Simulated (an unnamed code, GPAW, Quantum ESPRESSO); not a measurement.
# Bands by layer and vacuum level of monolayer T-MnS2, part 3 of 8

How far below the vacuum do the levels of monolayer T-MnS2 lie, and where along the normal do they sit?

unnamed code, Quantum ESPRESSO 7.5 and GPAW 26.7.0; DFT, LDA, plane-wave PAW, default files, scalar-relativistic (the session's first sound run).

So far. Step 2 (The crystal that the slab is cut from): This run is spin-polarised, with a net moment of 2.92 μB a cell. At the Fermi level the DOS is 1.03 states/eV a cell, and on the broadened curves S 3p holds 52 % of the total there.

## 4. Bands by layer (continued)

Sums over each group's atoms; left-over states aren't shared out by site. Site centres, by row:

```
  group  element  shell  occupied states  centre of occupied part (eV)  centre up to the window's top (eV)
layer 1        S     3s            1.831                         -11.7                              -11.02
layer 1        S     3p            4.437                        -3.118                              -1.882
layer 2       Mn     4s           0.5437                        -9.573                              -2.648
layer 2       Mn     3d            5.683                        -3.176                              -1.222
layer 3        S     3s            1.831                         -11.7                              -11.02
layer 3        S     3p            4.437                        -3.118                              -1.882
```

Broadened DOS, unweighted empty DOS against E, zero at the Fermi level; read off at these points:

| E (eV) | broadened DOS, unweighted empty DOS (states/eV/cell) |
| --- | --- |
| -0.93 | 1.0e-5 |
| -0.72 | 4.2e-4 |
| -0.53 | 0.00815 |
| -0.33 | 0.0768 |
| -0.03 | 0.647 |
| 0.17 | 1.31 |
| 0.38 | 1.74 |
| 0.57 | 2.00 |
| 0.78 | 2.71 |
| 0.97 | 3.61 |
| 1.07 | 3.76 |
| 1.18 | 3.62 |
| 1.38 | 2.77 |
| 1.68 | 1.99 |
| 1.88 | 1.80 |
| 2.08 | 1.62 |
| 2.27 | 1.61 |
| 2.48 | 1.63 |
| 2.67 | 1.74 |
| 2.88 | 1.89 |
| 3.17 | 1.30 |
| 3.38 | 0.585 |
| 3.58 | 0.163 |
| 3.77 | 0.0288 |
| 3.98 | 0.00318 |
| 4.17 | 2.1e-4 |
| 4.38 | 1.2e-5 |
| 4.67 | 5.8e-4 |
| 4.88 | 0.00665 |
| 5.08 | 0.0441 |
| 5.28 | 0.177 |
| 5.47 | 0.472 |
| 5.67 | 0.919 |
| 5.88 | 1.42 |
| 6.08 | 1.84 |
| 6.38 | 2.18 |
| 6.58 | 2.35 |
| 6.78 | 2.62 |
| 6.97 | 2.89 |

The spectra weight each projected shell by its atomic cross section (Dirac–Hartree–Slater) and angular factor, for linear light with the analyser at 0° from the polarisation. Broadening, on top of any smearing of the DOS itself: a Gaussian of 0.2 eV and a Lorentzian of 0.05 eV plus 0.03 times the binding energy (full widths), Fermi edge at 300 K. Each atom is damped by exp[−depth/(λ cos θ)], θ = 45° from the normal, λ from the universal curve. Curves are cut 10 eV under the photon energy, above any shell that the free atom's threshold puts out of reach, or at the lower edge of the window: 11.1 eV at 21.2 eV, 16.2 eV at 60 eV, 16.2 eV at 1486.7 eV and 16.2 eV at 5414.7 eV. A star in tables and legends marks shells that hold the states left over by the projection (1.0 % of the filled ones), a stand-in for orbitals that the files don't project on. Dipole terms alone, which is rough above 3 keV; no background, satellites or final-state effects.

How the area divides among the shells (%):

```
shell  21.2 eV  60 eV  1486.7 eV  5414.7 eV
 S 3s      0.0   13.0       56.6       83.8
 S 3p     83.0   19.8       25.2        8.5
Mn 4s      0.1    0.4        2.5        5.2
Mn 3d     16.7   66.8       15.5        2.3
```

Regions along c: top from 9.7 to 14.1 Å, middle from 8.2 to 9.4 Å.

States with weight above 0.08 nearest the zero at K of the zone, within the window kept, -6.2 to 2.6 eV (levels that the program groups as degenerate share a row):

```
E (eV)  weight, total  weight, top  weight, middle  spin
 -3.11           2.00         0.36            1.15    up
 -2.96           1.00         0.38            0.07    up
 -2.78           1.00         0.39            0.07  down
 -2.24           2.00         0.50            0.80  down
 -2.22           1.00         0.03            0.81    up
 -1.20           2.00         0.21            1.42    up
  0.40           1.00         0.04            0.78  down
  1.10           2.00         0.11            1.62  down
  1.22           2.00         0.41            0.98    up
  2.44           2.00         0.30            1.21  down
```

States with weight above 0.08 nearest the zero at Γ of the zone, within the window kept, -6.2 to 2.6 eV (levels that the program groups as degenerate share a row):

```csv
E (eV),"weight, total","weight, top","weight, middle",spin
-3.30,2.00,0.30,1.05,down
-2.49,2.00,0.06,1.65,up
-1.25,1.00,0.16,0.52,up
-1.01,1.00,0.30,0.22,up
-0.97,1.00,0.29,0.22,down
-0.05,2.00,0.08,1.59,down
-0.01,2.00,0.72,0.20,up
0.09,2.00,0.73,0.18,down
0.96,1.00,0.14,0.55,down
2.31,2.00,0.54,0.76,up
```

States with weight above 0.08 nearest the zero at M of the zone, within the window kept, -6.2 to 2.6 eV (levels that the program groups as degenerate share a row):

| E (eV) | weight, total | weight, top | weight, middle | spin |
| --- | --- | --- | --- | --- |
| -2.01 | 1.00 | 0.01 | 0.94 | up |
| -1.91 | 1.00 | 0.33 | 0.22 | up |
| -1.90 | 1.00 | 0.31 | 0.19 | down |
| -1.79 | 1.00 | 0.33 | 0.22 | down |
| -1.60 | 1.00 | 0.07 | 0.79 | up |
| 0.03 | 1.00 | 0.13 | 0.60 | down |
| 0.72 | 1.00 | 0.01 | 0.93 | down |
| 0.94 | 1.00 | 0.02 | 0.87 | down |
| 1.82 | 1.00 | 0.16 | 0.55 | up |
| 2.04 | 1.00 | 0.27 | 0.37 | up |

The largest force component on a free atom is 0.067 eV/Å. The relaxation held a dispersion term that this run leaves out, so the two needn't agree; the term doesn't enter the levels. At the Fermi level the DOS is 0.82 states/eV a cell, and on the broadened curves Mn 3d holds 51 % of the total there.

## 5. Quantum ESPRESSO: self-consistent run

This step: DFT, LDA, plane waves, ultrasoft GBRV pseudopotentials, scalar-relativistic (Quantum ESPRESSO 7.5).

The main run's cell is run in Quantum ESPRESSO, with other potentials, to see which digits hang on the program.

The input, scf.in:

```
&control
  calculation = 'scf'
  prefix = 'pes'
  outdir = './tmp'
  pseudo_dir = './pp'
  tprnfor = .true.
/
&system
  ibrav = 0
  nat = 3
  ntyp = 2
  ecutwfc = 40.0
  ecutrho = 200.0
  occupations = 'smearing'
  nbnd = 23
  smearing = 'fd'
  degauss = 0.00367
  nspin = 2
  starting_magnetization(2) = 0.267
/
&electrons
  conv_thr = 3e-09
  mixing_beta = 0.3
  electron_maxstep = 120
  mixing_mode = 'local-TF'
/
ATOMIC_SPECIES
S 32.0600 s_lda_v1.4.uspp.F.UPF
Mn 54.9380 mn_lda_v1.5.uspp.F.UPF
CELL_PARAMETERS angstrom
 3.362158191 -0.000000000 0.000000000
 -1.681079095 2.911714405 0.000000000
 0.000000000 0.000000000 17.614127908
ATOMIC_POSITIONS crystal
S -0.000000000 -0.000000000 0.570655611
Mn 0.666666667 0.333333333 0.500000000
S 0.333333333 0.666666667 0.429344389
K_POINTS automatic
12 12 1 0 0 0
```

Run with:

```
$ OMP_NUM_THREADS=1 mpirun -n 8 pw.x -nk 8 -in scf.in > scf.out
```

Numbers of over 12 decimals in the logs are rounded to 6 here.

The program printed:

```text
Program PWSCF v.7.5 starts

     This program is part of the open-source Quantum ESPRESSO suite
     for quantum simulation of materials; please cite
         "P. Giannozzi et al., J. Phys.:Condens. Matter 21 395502 (2009);
         "P. Giannozzi et al., J. Phys.:Condens. Matter 29 465901 (2017);
         "P. Giannozzi et al., J. Chem. Phys. 152 154105 (2020);
          URL
     in publications or presentations arising from this work. More details at

     Parallel version (MPI & OpenMP), running on       8 processor cores
     Number of MPI processes:                 8
     Threads/MPI process:                     1

     MPI processes distributed on     1 nodes
     18990 MiB available memory on the printing compute node when the environment starts

     Current dimensions of program PWSCF are:
     Max number of different atomic species (ntypx) = 10
     Max number of k-points (npk) =  40000
     Max angular momentum in pseudopotentials (lmaxx) =  4
     Message from routine setup:
     using ibrav=0 with symmetry is DISCOURAGED, use correct ibrav instead

     K-points division:     npool     =       8
     Subspace diagonalization in iterative solution of the eigenvalue problem:
     a serial algorithm will be used

     G-vector sticks info
     --------------------
     sticks:   dense  smooth     PW     G-vecs:    dense   smooth      PW
     Sum         559     439    139                55667    39729    6631

     Using Slab Decomposition

     bravais-lattice index     =            0
     lattice parameter (alat)  =       6.3536  a.u.
     unit-cell volume          =    1163.6561 (a.u.)^3
     number of atoms/cell      =            3
     number of atomic types    =            2
     number of electrons       =        27.00
     number of Kohn-Sham states=           23
     kinetic-energy cutoff     =      40.0000  Ry
     charge density cutoff     =     200.0000  Ry
     scf convergence threshold =      3.0E-09
     mixing beta               =       0.3000
     number of iterations used =            8  local-TF  mixing
     Exchange-correlation=  SLA  PZ   NOGX NOGC
                           (   1   1   0   0   0   0   0)

     celldm(1)=   6.353558  celldm(2)=   0.000000  celldm(3)=   0.000000
     celldm(4)=   0.000000  celldm(5)=   0.000000  celldm(6)=   0.000000

     crystal axes: (cart. coord. in units of alat)
               a(1) = (   1.000000  -0.000000   0.000000 )
               a(2) = (  -0.500000   0.866025   0.000000 )
               a(3) = (   0.000000   0.000000   5.238935 )

     reciprocal axes: (cart. coord. in units 2 pi/alat)
               b(1) = (  1.000000  0.577350 -0.000000 )
               b(2) = (  0.000000  1.154701 -0.000000 )
               b(3) = ( -0.000000 -0.000000  0.190878 )

     PseudoPot. # 1 for S  read from file:
     ./pp/s_lda_v1.4.uspp.F.UPF
     Pseudo is Ultrasoft + core correction, Zval =  6.0
     Generated by new atomic code, or converted to UPF format
     Using radial grid of  907 points,  6 beta functions with:
                l(1) =   0
                l(2) =   0
                l(3) =   1
                l(4) =   1
                l(5) =   2
                l(6) =   2
     Q(r) pseudized with  8 coefficients,  rinner =    1.300   1.300   1.300
                                                       1.300   1.300

     PseudoPot. # 2 for Mn read from file:
     ./pp/mn_lda_v1.5.uspp.F.UPF
     Pseudo is Ultrasoft + core correction, Zval = 15.0
     Generated by new atomic code, or converted to UPF format
     Using radial grid of  859 points,  6 beta functions with:
                l(1) =   0
                l(2) =   0
                l(3) =   1
                l(4) =   1
                l(5) =   2
                l(6) =   2
     Q(r) pseudized with  8 coefficients,  rinner =    0.950   0.950   0.950
                                                       0.950   0.950

     atomic species   valence    mass     pseudopotential
     S                 6.00    32.06000     S ( 1.00)
     Mn               15.00    54.93800     Mn( 1.00)

     Starting magnetic structure
     atomic species   magnetization
     S               0.000
     Mn              0.267

     12 Sym. Ops., with inversion, found ( 6 have fractional translation)

   Cartesian axes

     site n.     atom                  positions (alat units)
         1        S      tau(   1) = (   0.0000000   0.0000000   2.9896276  )
         2        Mn     tau(   2) = (   0.5000000   0.2886751   2.6194675  )
         3        S      tau(   3) = (  -0.0000000   0.5773503   2.2493073  )

     number of k points=    19  Fermi-Dirac smearing, width (Ry)=  0.0037
                       cart. coord. in units 2pi/alat
        k(    1) = (   0.0000000   0.0000000   0.0000000), wk =   0.0069444
        k(    2) = (   0.0000000   0.0962250   0.0000000), wk =   0.0416667
        k(    3) = (   0.0000000   0.1924501   0.0000000), wk =   0.0416667
        k(    4) = (   0.0000000   0.2886751   0.0000000), wk =   0.0416667
        k(    5) = (   0.0000000   0.3849002   0.0000000), wk =   0.0416667
        k(    6) = (   0.0000000   0.4811252   0.0000000), wk =   0.0416667
        k(    7) = (   0.0000000  -0.5773503   0.0000000), wk =   0.0208333
        k(    8) = (   0.0833333   0.1443376   0.0000000), wk =   0.0416667
        k(    9) = (   0.0833333   0.2405626   0.0000000), wk =   0.0833333
        k(   10) = (   0.0833333   0.3367877   0.0000000), wk =   0.0833333
        k(   11) = (   0.0833333   0.4330127   0.0000000), wk =   0.0833333
        k(   12) = (   0.0833333   0.5292377   0.0000000), wk =   0.0833333
        k(   13) = (   0.1666667   0.2886751   0.0000000), wk =   0.0416667
        k(   14) = (   0.1666667   0.3849002   0.0000000), wk =   0.0833333
        k(   15) = (   0.1666667   0.4811252   0.0000000), wk =   0.0833333
        k(   16) = (   0.1666667   0.5773503   0.0000000), wk =   0.0416667
        k(   17) = (   0.2500000   0.4330127   0.0000000), wk =   0.0416667
        k(   18) = (   0.2500000   0.5292377   0.0000000), wk =   0.0833333
        k(   19) = (   0.3333333   0.5773503   0.0000000), wk =   0.0138889

     Dense  grid:    55667 G-vectors     FFT dimensions: (  30,  30, 150)

     Smooth grid:    39729 G-vectors     FFT dimensions: (  27,  27, 135)

     Check: negative core charge=   -0.000013
     Generating pointlists ...
     new r_m :   0.2829 (alat units)  1.7974 (a.u.) for type    1
[...]
ethr =  1.52E-10,  avg # of iterations =  4.4

     negative rho (up, down):  2.041E-03 8.294E-04

     total energy              =    -259.47311790 Ry
     estimated scf accuracy    <          3.4E-09 Ry

     total magnetization       =     2.95 Bohr mag/cell
     absolute magnetization    =     3.10 Bohr mag/cell

     iteration # 16     ecut=    40.00 Ry     beta= 0.30
     Davidson diagonalization with overlap
     ethr =  1.25E-11,  avg # of iterations =  2.8

     negative rho (up, down):  2.053E-03 8.368E-04

     Magnetic moment per site  (integrated on atomic sphere of radius R)
     atom   1 (R=0.283)  charge=  3.8034  magn=  0.0046
     atom   2 (R=0.283)  charge= 12.8561  magn=  2.6699
     atom   3 (R=0.283)  charge=  3.8034  magn=  0.0046

     End of self-consistent calculation

 ------ SPIN UP ------------

          k = 0.0000 0.0000 0.0000 (  4951 PWs)   bands (ev):

   -82.2606 -51.3459 -51.3459 -51.3442 -16.0901 -14.1034  -6.9752  -6.1704
    -6.1704  -4.2234  -4.2234  -2.9763  -2.7548  -1.7495  -1.7495   0.5538
     0.5538   3.3959   3.7342   4.2848   4.3375   5.8482   6.2138

          k = 0.0000 0.0962 0.0000 (  4999 PWs)   bands (ev):

   -82.2605 -51.3476 -51.3463 -51.3440 -16.0013 -14.0748  -6.8901  -6.2765
    -6.1287  -4.3300  -4.2882  -3.0998  -2.6086  -1.9521  -1.7799   0.1560
     0.4705   3.5339   3.8786   4.4368   4.7441   5.9348   6.4966

          k = 0.0000 0.1925 0.0000 (  5011 PWs)   bands (ev):

   -82.2602 -51.3522 -51.3474 -51.3433 -15.7434 -13.9979  -6.6530  -6.5124
    -6.0171  -4.7512  -4.4319  -3.4129  -2.3542  -2.2575  -1.9293  -0.5604
     0.3215   3.9067   4.2038   4.8043   5.2861   5.9804   6.8683

          k = 0.0000 0.2887 0.0000 (  5009 PWs)   bands (ev):

   -82.2597 -51.3585 -51.3490 -51.3424 -15.3450 -13.9000  -6.8023  -6.2918
    -5.8827  -5.4953  -4.5359  -3.6476  -2.6535  -2.3962  -2.2648  -0.7711
     0.2457   4.3256   4.6456   4.9573   5.5119   6.2444   6.7048

          k = 0.0000 0.3849 0.0000 (  4975 PWs)   bands (ev):

   -82.2593 -51.3647 -51.3505 -51.3415 -14.8616 -13.8270  -7.1790  -6.2974
    -5.7993  -5.7159  -4.4724  -3.7640  -3.2814  -2.7408  -2.6765  -0.4200
     0.2481   4.1085   5.1802   5.3858   5.8052   6.3150   6.7729

          k = 0.0000 0.4811 0.0000 (  4965 PWs)   bands (ev):

   -82.2590 -51.3693 -51.3517 -51.3408 -14.3852 -13.8420  -7.7019  -6.4007
    -5.7881  -5.4897  -4.1979  -3.8187  -3.6686  -3.2658  -3.0379  -0.0733
     0.2726   3.9211   4.9856   5.6746   6.2621   6.8707   7.5163

          k = 0.0000-0.5774 0.0000 (  4970 PWs)   bands (ev):

   -82.2588 -51.3710 -51.3521 -51.3406 -14.0659 -13.9767  -7.9415  -6.3602
    -5.7947  -5.4795  -3.8031  -3.7891  -3.7399  -3.6578  -3.3305   0.0552
     0.2841   3.9081   4.7574   5.9653   6.0951   7.7795   8.1539

          k = 0.0833 0.1443 0.0000 (  4981 PWs)   bands (ev):

   -82.2603 -51.3506 -51.3472 -51.3435 -15.8278 -14.0219  -6.7254  -6.4436
    -6.0583  -4.5007  -4.4871  -3.3271  -2.3911  -2.1911  -1.9069  -0.2507
     0.2228   3.7920   4.1034   4.7100   5.3461   6.0827   6.4281

          k = 0.0833 0.2406 0.0000 (  4996 PWs)   bands (ev):

[...]
-0.0083   4.2601   4.4749   5.1437   5.6636   6.1524   6.8448

          k = 0.0833 0.3368 0.0000 (  4976 PWs)   bands (ev):

[...]
0.0073   4.5290   5.0277   5.3002   5.9237   6.4434   6.7335

          k = 0.0833 0.4330 0.0000 (  4981 PWs)   bands (ev):

[...]
0.0867   4.2979   5.4072   5.8265   6.0374   6.6573   7.2023

          k = 0.0833 0.5292 0.0000 (  4955 PWs)   bands (ev):

[...]
0.0774   4.2048   5.2151   5.9930   6.3363   7.3110   7.5762

          k = 0.1667 0.2887 0.0000 (  4985 PWs)   bands (ev):

[...]
-0.2830   4.8122   4.8255   5.6372   6.2796   6.4355   6.8845

          k = 0.1667 0.3849 0.0000 (  4968 PWs)   bands (ev):

[...]
-0.0596   4.9392   5.4532   6.0002   6.5907   6.9254   7.1534

          k = 0.1667 0.4811 0.0000 (  4952 PWs)   bands (ev):

[...]
-0.0183   4.8612   5.8198   6.4195   6.6727   7.1247   7.6231

          k = 0.1667 0.5774 0.0000 (  4940 PWs)   bands (ev):

[...]
-0.0852   4.8485   5.9036   6.4775   6.8437   6.9245   8.1744

          k = 0.2500 0.4330 0.0000 (  4964 PWs)   bands (ev):

[...]
------ SPIN DOWN ----------

[...]
k = 0.0000-0.5774 0.0000 (  4970 PWs)   bands (ev):

[...]
k = 0.0833 0.5292 0.0000 (  4955 PWs)   bands (ev):

[...]
1.4253   4.5990   5.3974   6.3554   6.6515   7.4241   7.7131

          k = 0.1667 0.2887 0.0000 (  4985 PWs)   bands (ev):

[...]
0.9589   4.8668   4.9378   5.7280   6.5508   6.6635   7.2155

          k = 0.1667 0.3849 0.0000 (  4968 PWs)   bands (ev):

[...]
1.2252   5.1230   5.5845   6.2129   6.7725   7.0530   7.3423

          k = 0.1667 0.4811 0.0000 (  4952 PWs)   bands (ev):

[...]
1.3099   5.1431   6.0631   6.6059   7.0191   7.2437   7.8673

          k = 0.1667 0.5774 0.0000 (  4940 PWs)   bands (ev):

   -79.1962 -48.4152 -48.3991 -48.3815 -13.9082 -13.7682  -7.2117  -6.2262
    -5.1297  -4.6795  -3.9995  -3.6847  -1.3630  -0.9000  -0.7260   0.8209
     1.2702   5.2231   6.0117   6.8614   7.1327   7.2262   8.2154

          k = 0.2500 0.4330 0.0000 (  4964 PWs)   bands (ev):

   -79.1963 -48.4119 -48.4001 -48.3818 -14.1891 -13.6545  -6.5355  -6.4374
    -5.4278  -4.5123  -4.4376  -3.3396  -1.1790  -0.9500  -0.5906   0.4931
     1.2493   5.5865   5.7901   6.9485   7.6695   7.6885   7.7664

          k = 0.2500 0.5292 0.0000 (  4947 PWs)   bands (ev):

   -79.1961 -48.4122 -48.4034 -48.3814 -13.8917 -13.6906  -6.8213  -6.3155
    -5.7912  -4.5926  -4.0905  -3.7520  -1.3117  -0.8024  -0.6221   0.5990
     1.0711   5.6956   6.2704   7.0403   7.8495   7.9001   8.1843

          k = 0.3333 0.5774 0.0000 (  4944 PWs)   bands (ev):

   -79.1961 -48.4084 -48.4084 -48.3812 -13.7414 -13.7414  -6.4869  -6.3436
    -6.3436  -4.5319  -3.9770  -3.9770  -1.3571  -0.6504  -0.6504   0.7523
     0.7523   5.7734   6.8772   6.8773   7.7073   8.5475   8.6437

     the Fermi energy is    -1.7431 ev

!    total energy              =    -259.47311778 Ry
     estimated scf accuracy    <          4.4E-10 Ry
     smearing contrib. (-TS)   =      -0.00049689 Ry
     internal energy E=F+TS    =    -259.47262089 Ry

     The total energy is F=E-TS. E is the sum of the following terms:
     one-electron contribution =   -1084.45417109 Ry
     hartree contribution      =     542.11221746 Ry
     xc contribution           =     -43.01735176 Ry
     ewald contribution        =     325.88668450 Ry

     total magnetization       =     2.95 Bohr mag/cell
     absolute magnetization    =     3.10 Bohr mag/cell

     convergence has been achieved in  16 iterations

     negative rho (up, down):  2.053E-03 8.368E-04

     Forces acting on atoms (cartesian axes, Ry/au):

     atom    1 type  1   force =     0.00000000    0.00000000    0.00313049
     atom    2 type  2   force =     0.00000000    0.00000000    0.00000000
     atom    3 type  1   force =     0.00000000   -0.00000000   -0.00313049

     Total force =     0.004427     Total SCF correction =     0.000010

     XML data file, charge density, pseudopotentials, collected wavefunctions

     Called by init_run:

     Called by electrons:

     Called by c_bands:

     Called by *egterg:

     Called by h_psi:

     General routines

     Parallel routines

=------------------------------------------------------------------------------=
   JOB DONE.
=------------------------------------------------------------------------------=
```

Hardware: 8 MPI ranks of Arm Neoverse N1, shared host.

Numbers from this step:

- free energy: -3530.3116 eV
- Fermi energy: -1.743 eV
- absolute magnetization: 3.1 μB
- magnetization: 2.95 μB
- site moments: 0.0046, 2.670, 0.0046 μB

The cell carries a net spin moment of 2.95 μB and an absolute one of 3.10 μB.

(Part 3 of 8 ends here.)

[Logs are printed without paths, hosts, clocks, repeated set-up lines and the standing remarks that a program may print on its own settings, such as how far it seeks lower states.]

[Hosts, paths, dates, database ids (printed as entryN), source tags and the programs' standing remarks are cut or masked in the printed files.]

[Maps of the electrostatic potential energy from the unnamed code leave out the sawtooth potential of an applied field or a dipole correction, so their vacuum need not be flat; work functions include it.]
